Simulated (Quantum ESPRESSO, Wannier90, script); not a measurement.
# MnAu2: a test of exchange couplings that could not be completed, part 2 of 2

Aim: exchange couplings of MnAu2 from a Wannier model, and a test of them on the energies of other orders.

Quantum ESPRESSO, Wannier90 and TB2J; PBE, plane waves, collinear spins.

So far. Step 2 (The magnetic state): The run ends ferromagnetic, in the typed pattern. Step 5 (A changed input): The subspace is picked from the outer window, which must hold at least as many states as functions at every k-point. Its top has to go up.

The database entry behind the starting cell differs from later determinations by our own check (an axis about 1.9 % short against later determinations), so it need not match the best structure at ambient conditions.

### Step 9. Order ferro +

Level of this step: PBE plane-wave DFT, collinear spins, PseudoDojo norm-conserving scalar-relativistic potentials (Quantum ESPRESSO).

Input file order.in:

```
&control
  calculation = 'scf', prefix = 'w', outdir = './tmp', pseudo_dir = './pseudo'
/
&system
  ibrav = 0, nat = 3, ntyp = 2
  ecutwfc = 72
  occupations = 'smearing', smearing = 'fd', degauss = 0.003675
  nspin = 2
  starting_magnetization(1) = 0.350
/
&electrons
  conv_thr = 1e-07, mixing_beta = 0.25, mixing_mode = 'local-TF', electron_maxstep = 100
/
CELL_PARAMETERS angstrom
 -1.68150000 1.68150000 4.29600000
 1.68150000 -1.68150000 4.29600000
 1.68150000 1.68150000 -4.29600000
ATOMIC_SPECIES
 Mn 1.0 Mn.upf
 Au 1.0 Au.upf
ATOMIC_POSITIONS crystal
 Mn 0.00000000 0.00000000 0.00000000
 Au 0.35000000 0.35000000 0.00000000
 Au 0.65000000 0.65000000 0.00000000
K_POINTS automatic
 13 13 13 0 0 0
```

Started as:

```bash
> OMP_NUM_THREADS=1 mpirun -n 4 pw.x -nk 4 -in order.in > order.out
```

The log of the run:

```text
[excerpt: banner, timings and solver notes left out]
[banner, memory and clock lines left out]
     bravais-lattice index     =            0
     lattice parameter (alat)  =       9.2790  a.u.
     unit-cell volume          =     327.8798 (a.u.)^3
     number of atoms/cell      =            3
     number of atomic types    =            2
     number of electrons       =        53.00
[...]
xc contribution           =    -140.99432808 Ry
     ewald contribution        =    -566.94796466 Ry
     total magnetization       =     4.02 Bohr mag/cell
     absolute magnetization    =     4.31 Bohr mag/cell
     convergence has been achieved in  11 iterations
     XML data file, charge density, pseudopotentials, collected wavefunctions
                                        0.00s GPU  (    3407 calls)
                                        0.00s GPU  (    3407 calls)
[key lines of the parts left out:]
!    total energy              =    -810.63368943 Ry
the Fermi energy is    19.2396 ev
```

Wall time 5.2 min (4 MPI ranks of Arm Neoverse V2, shared host); 21 min of CPU time.

The run ends ferromagnetic, with a largest moment of 3.85 μB and 0.006 eV an atom from the first run.

### Step 10. Order antiferro q=(0,1/2,0) +−

Input file order.in:

```
&control
  calculation = 'scf', prefix = 'w', outdir = './tmp', pseudo_dir = './pseudo'
/
&system
  ibrav = 0, nat = 6, ntyp = 3
  ecutwfc = 72
  occupations = 'smearing', smearing = 'fd', degauss = 0.003675
  nspin = 2
  starting_magnetization(1) = 0.350
  starting_magnetization(2) = -0.350
/
&electrons
  conv_thr = 1e-07, mixing_beta = 0.25, mixing_mode = 'local-TF', electron_maxstep = 100
/
CELL_PARAMETERS angstrom
 -1.68150000 1.68150000 4.29600000
 3.36300000 -3.36300000 8.59200000
 1.68150000 1.68150000 -4.29600000
ATOMIC_SPECIES
 Mn1 1.0 Mn.upf
 Mn2 1.0 Mn.upf
 Au 1.0 Au.upf
ATOMIC_POSITIONS crystal
 Mn1 0.00000000 0.00000000 0.00000000
 Mn2 0.00000000 0.50000000 0.00000000
 Au 0.35000000 0.17500000 0.00000000
 Au 0.35000000 0.67500000 0.00000000
 Au 0.65000000 0.32500000 0.00000000
 Au 0.65000000 0.82500000 0.00000000
K_POINTS automatic
 14 7 14 0 0 0
```

The log of the run:

```text
[excerpt: banner, timings and solver notes left out]
[banner, memory and clock lines left out]
     bravais-lattice index     =            0
     lattice parameter (alat)  =       9.2790  a.u.
     unit-cell volume          =     655.7595 (a.u.)^3
     number of atoms/cell      =            6
     number of atomic types    =            3
     number of electrons       =       106.00
     number of Kohn-Sham states=           64
     kinetic-energy cutoff     =      72.0000  Ry
[...]
total energy              =   -1621.24638442 Ry
     estimated scf accuracy    <       0.00069511 Ry
     total magnetization       =     0.00 Bohr mag/cell
     absolute magnetization    =     8.46 Bohr mag/cell
     iteration #  7     ecut=    72.00 Ry     beta= 0.25
     total energy              =   -1621.24645683 Ry
     estimated scf accuracy    <       0.00001934 Ry
     total magnetization       =    -0.00 Bohr mag/cell
     absolute magnetization    =     8.48 Bohr mag/cell
     iteration #  8     ecut=    72.00 Ry     beta= 0.25
     iteration #  8     ecut=    72.00 Ry     beta= 0.25
```

Wall time 34 min (4 MPI ranks).

The run was cut off at its time limit.

### Step 11. Order antiferro q=(1/2,1/2,1/2) +−

Input file order.in:

```
&control
  calculation = 'scf', prefix = 'w', outdir = './tmp', pseudo_dir = './pseudo'
/
&system
  ibrav = 0, nat = 6, ntyp = 3
  ecutwfc = 72
  occupations = 'smearing', smearing = 'fd', degauss = 0.003675
  nspin = 2
  starting_magnetization(1) = 0.350
  starting_magnetization(2) = -0.350
/
&electrons
  conv_thr = 1e-07, mixing_beta = 0.25, mixing_mode = 'local-TF', electron_maxstep = 100
/
CELL_PARAMETERS angstrom
 -3.36300000 3.36300000 8.59200000
 0.00000000 0.00000000 8.59200000
 0.00000000 3.36300000 0.00000000
ATOMIC_SPECIES
 Mn1 1.0 Mn.upf
 Mn2 1.0 Mn.upf
 Au 1.0 Au.upf
ATOMIC_POSITIONS crystal
 Mn1 0.00000000 0.00000000 0.00000000
 Mn2 0.50000000 0.00000000 0.00000000
 Au 0.00000000 0.35000000 0.00000000
 Au 0.50000000 0.35000000 0.00000000
 Au 0.00000000 0.65000000 0.00000000
 Au 0.50000000 0.65000000 0.00000000
K_POINTS automatic
 10 10 20 0 0 0
```

The log of the run:

```text
[excerpt: banner, timings and solver notes left out]
[banner, memory and clock lines left out]
     bravais-lattice index     =            0
     lattice parameter (alat)  =      18.5580  a.u.
     unit-cell volume          =     655.7595 (a.u.)^3
     number of atoms/cell      =            6
     number of atomic types    =            3
     number of electrons       =       106.00
     number of Kohn-Sham states=           64
     kinetic-energy cutoff     =      72.0000  Ry
[...]
total energy              =   -1621.24963420 Ry
     estimated scf accuracy    <       0.00001611 Ry
     total magnetization       =     0.00 Bohr mag/cell
     absolute magnetization    =     8.73 Bohr mag/cell
     iteration #  8     ecut=    72.00 Ry     beta= 0.25
     total energy              =   -1621.24963638 Ry
     estimated scf accuracy    <       0.00000444 Ry
     total magnetization       =     0.00 Bohr mag/cell
     absolute magnetization    =     8.73 Bohr mag/cell
     iteration #  9     ecut=    72.00 Ry     beta= 0.25
     iteration #  9     ecut=    72.00 Ry     beta= 0.25
```

The job ended after 20 min (4 MPI ranks).

The run was cut off at its time limit.

### Step 12. Results

```
test of the couplings : not completed
```

In words: Fewer than two orders converged with their typed signs and full moments, so there is no difference of energies to predict.

[Logs and program files are shortened in this print: banners, set-up blocks, solver, clock and traceback lines can be left out without a mark of their own.]

[Logs are printed without paths, hosts, clocks, repeated set-up lines and the standing remarks that a program may print on its own settings, such as how far it seeks lower states.]

[Hosts, paths, dates, database ids (printed as entryN), source tags and the programs' standing remarks are cut or masked in the printed files.]

[Where a cell is said to come from a database of computed structures, the database is the Materials Project.]

[Lattice constants of own cells that a recipe calls measured were typed without a cited source.]

[This study's Quantum ESPRESSO runs used version 7.5.]
